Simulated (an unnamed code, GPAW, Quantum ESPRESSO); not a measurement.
# Angle-resolved view of monolayer PbBiIO2, part 7 of 9

How far below the vacuum do the levels of monolayer PbBiIO2 lie, and where along the normal do they sit? Spin–orbit coupling is left out of the bands unless a step names it.

unnamed code, Quantum ESPRESSO 7.5 and GPAW 26.7.0; DFT, LDA, plane-wave PAW, default files, scalar-relativistic (the session's first sound run).

So far. Step 4 (Layer-resolved bands, DOS and potential): The largest force component on a free atom is 0.102 eV/Å. The relaxation held a dispersion term that this run leaves out, so the two needn't agree; the term doesn't enter the levels.

**9. GPAW, plane waves**

This step: DFT, LDA, PAW datasets of GPAW, plane waves, scalar-relativistic (GPAW 26.7.0).

GPAW, with its own PAW datasets and plane waves, is a further check on the main run's cell.

run.py

```python
import json
import numpy as np
from ase import Atoms
from ase.parallel import paropen
from gpaw import GPAW, PW, FermiDirac, Mixer, MixerDif, setup_paths

atoms = Atoms(['I', 'Bi', 'O', 'O', 'Pb'],
              cell=[[4.073462, 0.0, 0.0], [0.0, 4.073462, 0.0], [0.0, 0.0, 19.633947]],
              scaled_positions=[[0.5, 0.5, 0.597627], [0.0, 0.0, 0.511233], [0.5, 0.0, 0.451343], [0.0, 0.5, 0.451343], [0.5, 0.5, 0.394911]],
              pbc=(True, True, False))
params = dict(mode=PW(500),
              xc='LDA',
              kpts={'size': (6, 6, 1), 'gamma': True},
              occupations=FermiDirac(0.02),
              nbands=-8,
              maxiter=200,
              txt='gs.txt',
              mixer=Mixer(0.05, 8, 80),
              poissonsolver={'dipolelayer': 'xy'})
atoms.calc = calc = GPAW(**params)
atoms.get_potential_energy()
ef = calc.get_fermi_level()
nk, ns = len(calc.get_ibz_k_points()), calc.get_number_of_spins()
out = dict(free=atoms.get_potential_energy(force_consistent=True), ef=ef, nel=calc.get_number_of_electrons(), cell=atoms.cell[:], frac=atoms.get_scaled_positions(wrap=False),
           eig=[[calc.get_eigenvalues(k, s) for k in range(nk)] for s in range(ns)], forces=atoms.get_forces(apply_constraint=False))
out['v'] = calc.get_electrostatic_potential().mean(axis=(0, 1))
out['site_potential'] = calc.get_atomic_electrostatic_potentials()
dos = calc.dos(shift_fermi_level=False)
e = ef + np.arange(-30, 12, 0.05)
out['e'], out['dos'] = e - ef, dos.raw_dos(e, width=0.12)
kpts = [[0.5, 0.5, 0.0], [0.475, 0.475, 0.0], [0.45, 0.45, 0.0], [0.425, 0.425, 0.0], ..., [0.5, 0.464286, 0.0]]  # list cut here
bands = calc.fixed_density(kpts=kpts, symmetry='off', txt='bands.txt', convergence={'bands': -2})
out['band_e'] = [[bands.get_eigenvalues(k, s) for k in range(len(kpts))] for s in range(ns)]
bands.write('bands.gpw', mode='all')
with paropen('out.json', 'w') as f:
    json.dump(out, f, default=lambda a: a.tolist())
```

Started as:

```bash
$ OMP_NUM_THREADS=1 mpirun -n 4 gpaw python run.py > run.log
```

Numbers of over 12 decimals in the logs are rounded to 6 here.

The program printed:

```text
__  _  _
 | _ |_)|_||  |
 |__||  | ||/\| - 26.7.0

units:  Angstrom and eV
cores:  4
OpenMP: True

Versions:

Paths:

Git-hashes:

OMP_NUM_THREADS: 1

Environment variables:
  GPAW_CPUPY:          False
  GPAW_DEBUG:          False
  GPAW_MPI_BACKEND:    cgpaw
  GPAW_MPI_OPTIONS:    None
  GPAW_NO_C_EXTENSION: False
  GPAW_NO_GPU_MPI:     False
  GPAW_TRACE:          False
  GPAW_USE_GPUS:       False

Input parameters:
  mode=PW(ecut=500.0),
  kpts=MonkhorstPack(size=(6, 6, 1), gamma=True),
  maxiter=200,
  mixer=Pulay(name='pulay', nmaxold=8, beta=0.05, weight=80, sigma=0.015, g_ss=None),
  nbands=-8,
  occupations=Occupations(name='fermi-dirac', width=0.02, fixmagmom=False),
  poissonsolver=PoissonSolver(dipolelayer='xy'),
  xc=XC(name='LDA')

Diagonalizing LCAO Hamiltonian
Converting LCAO to pw mode
    .---------.
   /|         |
  / |         |
 *  |         |
 |  |         |
 |  |         |
 |  |         |
 |  |         |
 |  |         |
 |  |         |
 |  |         |
 |  |  I      |
 |  |         |
 |  |         |
 |  |         |
 Bi |         |
 |  | OPb     |
 |  |         |
 |  |         |
 |  |         |
 |  |         |
 |  |         |
 |  |         |
 |  |         |
 |  .---------.
 | /         /
 |/         /
 *---------*

Atoms  # Å, Bohr magnetons
|   | symbol |        x |        y |         z |    initial magnetic moments |
|---|--------|----------|----------|-----------|-----------------------------|
| 0 |      I | 2.036731 | 2.036731 | 11.733777 | ( 0.0000,  0.0000,  0.0000) |
| 1 |     Bi | 0.000000 | 0.000000 | 10.037522 | ( 0.0000,  0.0000,  0.0000) |
| 2 |      O | 2.036731 | 0.000000 |  8.861645 | ( 0.0000,  0.0000,  0.0000) |
| 3 |      O | 0.000000 | 2.036731 |  8.861645 | ( 0.0000,  0.0000,  0.0000) |
| 4 |     Pb | 2.036731 | 2.036731 |  7.753662 | ( 0.0000,  0.0000,  0.0000) |

Unit cell  # Å
| periodic |        x |        y |         z |   lengths |    angles |
|----------|----------|----------|-----------|-----------|-----------|
|      yes | 4.073462 | 0.000000 |  0.000000 |  4.073462 | 90.000000 |
|      yes | 0.000000 | 4.073462 |  0.000000 |  4.073462 | 90.000000 |
|       no | 0.000000 | 0.000000 | 19.633947 | 19.633947 | 90.000000 |

Number of symmetries: 8
Symmetry operations  # r_c * U_cc + t_c -> r_c
|   | kind |            matrix            |
|---|------|------------------------------|
| 0 |  E   |  1, 0, 0,  0, 1, 0,  0, 0, 1 |
| 1 |  σ   |  1, 0, 0,  0,-1, 0,  0, 0, 1 |
| 2 |  σ   |  0, 1, 0,  1, 0, 0,  0, 0, 1 |
| 3 |  C4  |  0, 1, 0, -1, 0, 0,  0, 0, 1 |
| 4 |  C4  |  0,-1, 0,  1, 0, 0,  0, 0, 1 |
| 5 |  σ   |  0,-1, 0, -1, 0, 0,  0, 0, 1 |
| 6 |  σ   | -1, 0, 0,  0, 1, 0,  0, 0, 1 |
| 7 |  C2  | -1, 0, 0,  0,-1, 0,  0, 0, 1 |

BZ-sampling:
  Number of BZ points: 36
  Number of IBZ points: 10

  Monkhorst-Pack size: [6, 6, 1]
  Monkhorst-Pack shift: [0.083333, 0.083333, 0.0]

K-points  # in reciprocal-cell coordinates
|   |                                coordinates |     weight |
|---|--------------------------------------------|------------|
| 0 | (  0.00000000,   0.00000000,   0.00000000) | 0.02777778 |
| 1 | (  0.16666667,   0.00000000,   0.00000000) | 0.11111111 |
| 2 | (  0.16666667,   0.16666667,   0.00000000) | 0.11111111 |
| 3 | (  0.33333333,   0.00000000,   0.00000000) | 0.11111111 |
| 4 | (  0.33333333,   0.16666667,   0.00000000) | 0.22222222 |
| 5 | (  0.33333333,   0.33333333,   0.00000000) | 0.11111111 |
| 6 | (  0.50000000,   0.00000000,   0.00000000) | 0.05555556 |
| 7 | (  0.50000000,   0.16666667,   0.00000000) | 0.11111111 |
| 8 | (  0.50000000,   0.33333333,   0.00000000) | 0.11111111 |
| 9 | (  0.50000000,   0.50000000,   0.00000000) | 0.02777778 |

Plane wave coefficients: 8367
Cutoff: 500.0 eV

Spin-components: 1 (collinear spins)
Bands:           32
Projectors:      27
Spin-degeneracy: 2
Datatype:        complex128

  Storage: CPU
  Wave functions: 42_839_040 bytes (10_709_760 per core)
  Projectors: 48_193_920 bytes (12_048_480 per core)

Parallelization:
  kpt:    2
  domain: 2
  band:   1

Density:
  Valence electrons: 48.0
  Components: 1
  Grid points: [ 24  24 105]
  Charge: 0.0  # |e|

Potential:
  Grid points: [ 24  24 105]

species:
  I:
    name:    Iodine
    Z:       53.0
    valence: 7
    core:    46
    charge:  0.0  # [|e|]
    file:    I.LDA.gz
    compensation charges:
      type: gauss
      rc: 0.37  # [Å]
      lmax: 2
    cutoffs:
      filter: 2.06  # [Å]
      core: 2.90  # [Å]
    projectors
    | kind |    occ | energy [eV] | rcut [Å] |
    |------|--------|-------------|----------|
    |   5s |  2.000 |     -17.626 |    1.164 |
    |   5p |  5.000 |      -7.241 |    1.164 |
    |    s |        |       9.585 |    1.164 |
    |    p |        |      19.970 |    1.164 |
    |    d |        |       0.000 |    1.164 |

    Using partial waves for I as LCAO basis

  Bi:
    name:    Bismuth
    Z:       83.0
    valence: 15
    core:    68
    charge:  0.0  # [|e|]
    file:    Bi.LDA.gz
    compensation charges:
      type: gauss
      rc: 0.38  # [Å]
      lmax: 2
    cutoffs:
      filter: 2.23  # [Å]
      core: 2.33  # [Å]
    projectors
    | kind |    occ | energy [eV] | rcut [Å] |
    |------|--------|-------------|----------|
    |   6s |  2.000 |     -14.665 |    1.286 |
    |   6p |  3.000 |      -4.777 |    1.275 |
    |   5d | 10.000 |     -27.225 |    1.349 |
    |    s |        |      12.546 |    1.286 |
    |    p |        |      22.434 |    1.275 |
    |    d |        |      -0.013 |    1.349 |

    Using partial waves for Bi as LCAO basis

  O:
    name:    Oxygen
    Z:       8.0
    valence: 6
    core:    2
    charge:  0.0  # [|e|]
    file:    O.LDA.gz
    compensation charges:
      type: gauss
      rc: 0.21  # [Å]
      lmax: 2
    cutoffs:
      filter: 1.17  # [Å]
      core: 0.83  # [Å]
    projectors
    | kind |    occ | energy [eV] | rcut [Å] |
    |------|--------|-------------|----------|
    |   2s |  2.000 |     -23.752 |    0.688 |
    |   2p |  4.000 |      -9.195 |    0.598 |
    |    s |        |       3.459 |    0.688 |
    |    p |        |      18.016 |    0.598 |
    |    d |        |       0.000 |    0.619 |

    Using partial waves for O as LCAO basis

  Pb:
    name:    Lead
    Z:       82.0
    valence: 14
    core:    68
    charge:  0.0  # [|e|]
    file:    Pb.LDA.gz
    compensation charges:
      type: gauss
      rc: 0.38  # [Å]
      lmax: 2
    cutoffs:
      filter: 2.36  # [Å]
      core: 2.43  # [Å]
    projectors
    | kind |    occ | energy [eV] | rcut [Å] |
    |------|--------|-------------|----------|
    |   6s |  2.000 |     -12.249 |    1.259 |
    |   6p |  2.000 |      -3.713 |    1.275 |
    |   5d | 10.000 |     -21.326 |    1.217 |
    |    s |        |      14.962 |    1.259 |
    |    p |        |      23.498 |    1.275 |
    |    d |        |       5.885 |    1.217 |

    Using partial waves for Pb as LCAO basis

Reference energy: -1348948.582671  # eV

eigensolver:
  PPCG
  Converge bands: occupied
  niter=2

density mixing:
  Pulay-Mixer
  Linear mixing parameters: 0.05
  Old densities: 8
  Fourier metric: weight=80, sigma=0.015

occupation numbers:
  Fermi-Dirac:
    width: 0.0200  # eV

<gpaw.new.pw.poisson.DipoleLayerPWPoissonSolver object at 0xe37b9212b10>
xc functional:
  name: None

convergence criteria:
- Maximum [total energy] change in last 3 cyles: 0.0005 eV / valence electron
- Maximum integral of absolute [dens]ity change: 0.0001 electrons / valence electron
- Maximum integral of absolute [eigenst]ate change: 4e-08 eV^2 / valence electron
maximum number of iterations: 200

SCF iterations
|iter     |      energy | eigst |  dens |
|---------|-------------|-------|-------|
|iter:   1|  -31.845576 | -0.04 |       |
|iter:   2|  -30.559862 | -1.19 | -1.02 |
|iter:   3|  -28.176535 | -0.69 | -1.08 |
|iter:   4|  -28.146265 | -2.12 | -1.38 |
|iter:   5|  -28.027234 | -2.43 | -1.45 |
|iter:   6|  -27.975402 | -2.69 | -1.58 |
|iter:   7|  -27.938703 | -2.69 | -1.77 |
|iter:   8|  -27.925564 | -3.08 | -1.96 |
|iter:   9|  -27.924874c| -4.40 | -2.66 |
|iter:  10|  -27.924731c| -4.80 | -2.72 |
|iter:  11|  -27.923879c| -4.50 | -2.79 |
|iter:  12|  -27.923920c| -5.53 | -3.17 |
|iter:  13|  -27.923856c| -5.40 | -3.21 |
|iter:  14|  -27.923857c| -6.84 | -4.15c|
|iter:  15|  -27.923859c| -7.25 | -4.21c|
|iter:  16|  -27.923861c| -7.14 | -4.42c|
|iter:  17|  -27.923861c| -7.87c| -4.83c|

Converged in 17 steps
Energy contributions relative to reference atoms: (reference = -1348948.582671)

Energy contributions:
  Kinetic:          43.339741
  Coulomb:         -41.076532
  Zero:             -1.659147
  External:          0.000000
  Xc:              -28.527923
  Entropy:          -0.000000
  Spinorbit:         0.000000
  ----------------------------
  Free energy:     -27.923861
  Extrapolated:    -27.923861

dipole moment: (-27.366492, -27.366492, -0.199653)  # |e|*Ang

Fermi level: -1.315
Eigenvalues  # (at kpt = [0.000, 0.000, 0.000])
| band index |      eig [eV] | occ [0-2] |
|------------|---------------|-----------|
|          0 |       -24.419 |     2.000 |
|        ... |               |           |
|         16 |        -6.690 |     2.000 |
|         17 |        -4.035 |     2.000 |
|         18 |        -4.035 |     2.000 |
|         19 |        -3.856 |     2.000 |
|         20 |        -3.208 |     2.000 |
|         21 |        -2.561 |     2.000 |
|         22 |        -2.497 |     2.000 |
|         23 |        -2.497 |     2.000 |
|         24 |        -0.353 |     0.000 |
|         25 |         0.118 |     0.000 |
|         26 |         2.659 |     0.000 |
|         27 |         2.716 |     0.000 |
|         28 |         2.716 |     0.000 |
|         29 |         4.049 |     0.000 |
|         30 |         4.180 |     0.000 |
|         31 |         4.667 |     0.000 |

Gap: 1.633 eV
Transition (v -> c):
  (s=0, k=6, n=23, [0.50, 0.00, 0.00]) -> (s=0, k=0, n=24, [0.00, 0.00, 0.00])
Direct/indirect transitions are different
Direct gap: 2.143 eV
Transition at: (s=0, k=0, n=23, [0.00, 0.00, 0.00])
vacuum-level: 3.633  # V
Workfunctions: 6.038, 3.858 eV (top, bottom)

Forces  # eV/Ang
|       x |       y |        z |
|---------|---------|----------|
| 0.00000 | 0.00000 |  0.10223 |  # I    0
| 0.00000 | 0.00000 | -0.04230 |  # Bi   1
| 0.00000 | 0.00000 | -0.06338 |  # O    2
| 0.00000 | 0.00000 | -0.06338 |  # O    3
| 0.00000 | 0.00000 | -0.01987 |  # Pb   4

  Forces:   0.118  #

Max RSS: 398.051  # MiB
```

Numbers from this step:

* free energy: -27.92 eV
* Fermi energy: -1.315 eV
* gap on the k-mesh: 1.633 eV
* ionisation potential, upper face: 6.709 eV
* upper vacuum level less the lowest empty level (Kohn–Sham affinity): 5.076 eV
* ionisation potential, lower face: 4.529 eV

A(k,E), total over k along the path and E. Zero: valence-band maximum.

Ten even steps from '0' (0.02 eV⁻¹) to '9' (4.72 eV⁻¹), each cell a mean:
```
555654686532223441000023555555
111125531247776456567765311111
222354213210001234765553454222
123200131000000024321110001321
443322235410001441011223222344
000001100253335200000000000000
000000000003330000000000000000
000000000000000000000000000000
000000000000000000000000000000
100000121111111123333331000001
233345557889998876666667653332
556788764443334333333334555555
998643333445553210000000137899
223320002565456874311112564322
122345554100000025544367433321
211113310000000000245631000012
543321122100000002456653333345
123322112455555554200013333321
000001111111111000000000000000
000000000001110000000000000000
000000001222222210000000000000
000000121000000012221000000000
```
Columns: k along the path (Å⁻¹) from 0 to 2.63; rows upwards: E (eV) from -7.03 to 5.26.

Peaks of A(k,E) at the labelled points: for each region the eleven nearest the zero at most, each over 6 % of that point's highest, and the highest may be left out; weight and spread sum the levels within three half widths or 0.3 eV, so near peaks share levels. Peaks of the spectral function, the first 40 of 99 rows:

```
point  weight on  E (eV)  A (1/eV)  weight near the peak  rms spread of levels (eV)
    M      total   -4.15     6.434                     2                          0
    M      total   -3.25     3.329                     1                          0
    M      total   -1.87     8.739                     3                      0.038
    M      total   -1.43     4.159                     2                      0.128
    M      total   -1.19     3.884                     2                      0.128
    M      total   -0.39     3.322                     1                          0
    M      total    2.97     6.407                     2                          0
    M      total    4.17       3.3                     1                          0
    M      total    5.17     6.435                     2                          0
    M        top   -4.15     1.093                 0.338                          0
    M        top   -3.25     0.559                 0.164                          0
    M        top   -1.89     4.275                 1.385                      0.022
    M        top   -0.39     1.774                  0.55                          0
    M        top    2.97     1.043                 0.324                          0
    M        top    4.17     1.266                 0.393                          0
    M        top    5.17     0.965                 0.299                          0
    M     middle   -4.15     2.506                 0.782                          0
    M     middle   -3.25     0.863                 0.257                          0
    M     middle   -1.85     1.303                  0.44                       0.04
    M     middle   -1.43     1.285                 0.654                      0.128
    M     middle   -1.19     1.199                 0.654                      0.128
    M     middle   -0.39     0.329                 0.092                          0
    M     middle    2.97     1.633                 0.509                          0
    M     middle    4.17     1.141                  0.35                          0
    M     middle    5.17     1.702                 0.531                          0
    M     bottom   -4.15     1.527                 0.477                          0
    M     bottom   -3.25     0.344                 0.097                          0
    M     bottom   -1.83     2.292                 0.798                      0.037
    M     bottom   -1.45     0.513                 0.193                      0.128
    M     bottom   -1.19      0.42                 0.193                      0.128
    M     bottom   -0.39     0.397                 0.117                          0
    M     bottom    2.97     2.771                 0.868                          0
    M     bottom    4.17     0.178                 0.038                          0
    M     bottom    5.17     2.818                 0.874                          0
    Γ      total   -6.01     3.232                     1                          0
    Γ      total   -4.71     6.395                     2                          0
    Γ      total   -2.05     7.228                     3                      0.085
    Γ      total   -1.23     3.544                     1                          0
    Γ      total   -0.53      8.93                     3                       0.03
    Γ      total    1.63     3.364                     1                          0
```

The planar mean, electrostatic potential oscillates, so the rows of the table below give means over windows of 1 Å about each position, cut where the curve ends. Its maxima inside the range that stand out by 2 % of the span (Å: eV): 8.4: -4.43, 9.3: -3.90, 10.9: -2.23, 18.9: 6.71. Its minima: 7.8: -11.3, 8.9: -10.2, 10.0: -11.4, 11.7: -11.4.

From the valence-band maximum. Table of planar mean, electrostatic potential by z; means over each step:

| z (Å) | planar mean, electrostatic potential (eV) |
| --- | --- |
| 0 | 4.94 |
| 1 | 4.53 |
| 2 | 4.53 |
| 3 | 4.53 |
| 4 | 4.53 |
| 5 | 4.49 |
| 6 | 4.06 |
| 7 | -1.21 |
| 8 | -8.18 |
| 9 | -6.79 |
| 10 | -8.95 |
| 11 | -4.38 |
| 12 | -6.54 |
| 13 | 5.07 |
| 14 | 6.62 |
| 15 | 6.70 |
| 16 | 6.71 |
| 17 | 6.71 |
| 18 | 6.71 |
| 19 | 6.62 |

The DOS has structure finer than the step of the table below, so its rows give means over 0.5 eV, whole bins alone (the curve runs from -23.8 to 5.12 eV). Peaks (eV: height): -22.38: 40.6, -17.28: 6.8, -15.58: 27.7, -2.68: 8.01, -1.28: 8.15, -0.58: 7.65, 4.12: 6.69.

The DOS by E, zero at the valence-band maximum; means over each step:

```
E (eV)  DOS (states/eV/cell)
 -23.5                     0
 -23.0               0.00506
 -22.5                  16.8
 -22.0                  3.24
 -21.5                     0
 -21.0                     0
 -20.5                     0
 -20.0                     0
 -19.5                     0
 -19.0                     0
 -18.5                 0.106
 -18.0                  1.82
 -17.5                  4.48
 -17.0                  1.60
 -16.5                     0
 -16.0                  1.19
 -15.5                  13.8
 -15.0                  4.15
 -14.5                 0.852
 -14.0                     0
 -13.5                     0
 -13.0                     0
 -12.5                     0
 -12.0                 0.275
 -11.5                  1.90
 -11.0                  1.81
 -10.5                 0.256
 -10.0                  1.21
  -9.5                  1.65
  -9.0                 0.846
  -8.5                 0.140
  -8.0                 0.672
  -7.5                 0.872
  -7.0                  1.32
  -6.5                 0.776
  -6.0                 0.278
  -5.5                4.2e-4
  -5.0                 0.949
  -4.5                  3.35
  -4.0                  2.90
  -3.5                  1.65
  -3.0                  2.73
  -2.5                  4.53
  -2.0                  3.15
  -1.5                  4.15
  -1.0                  5.04
  -0.5                  6.54
   0.0                  1.01
   0.5               0.00119
   1.0                     0
   1.5                0.0967
   2.0                 0.124
   2.5                  2.45
   3.0                  2.31
   3.5                  1.27
   4.0                  4.86
   4.5                  4.03
```

Levels are drawn here with a half width of 0.1 eV, so heights of A(k,E) don't compare between steps with other widths.

(Part 7 of 9 ends here.)

[Logs are printed without paths, hosts, clocks, repeated set-up lines and the standing remarks that a program may print on its own settings, such as how far it seeks lower states.]

[Hosts, paths, dates, database ids (printed as entryN), source tags and the programs' standing remarks are cut or masked in the printed files.]

[Maps of the electrostatic potential energy from the unnamed code leave out the sawtooth potential of an applied field or a dipole correction, so their vacuum need not be flat; work functions include it.]
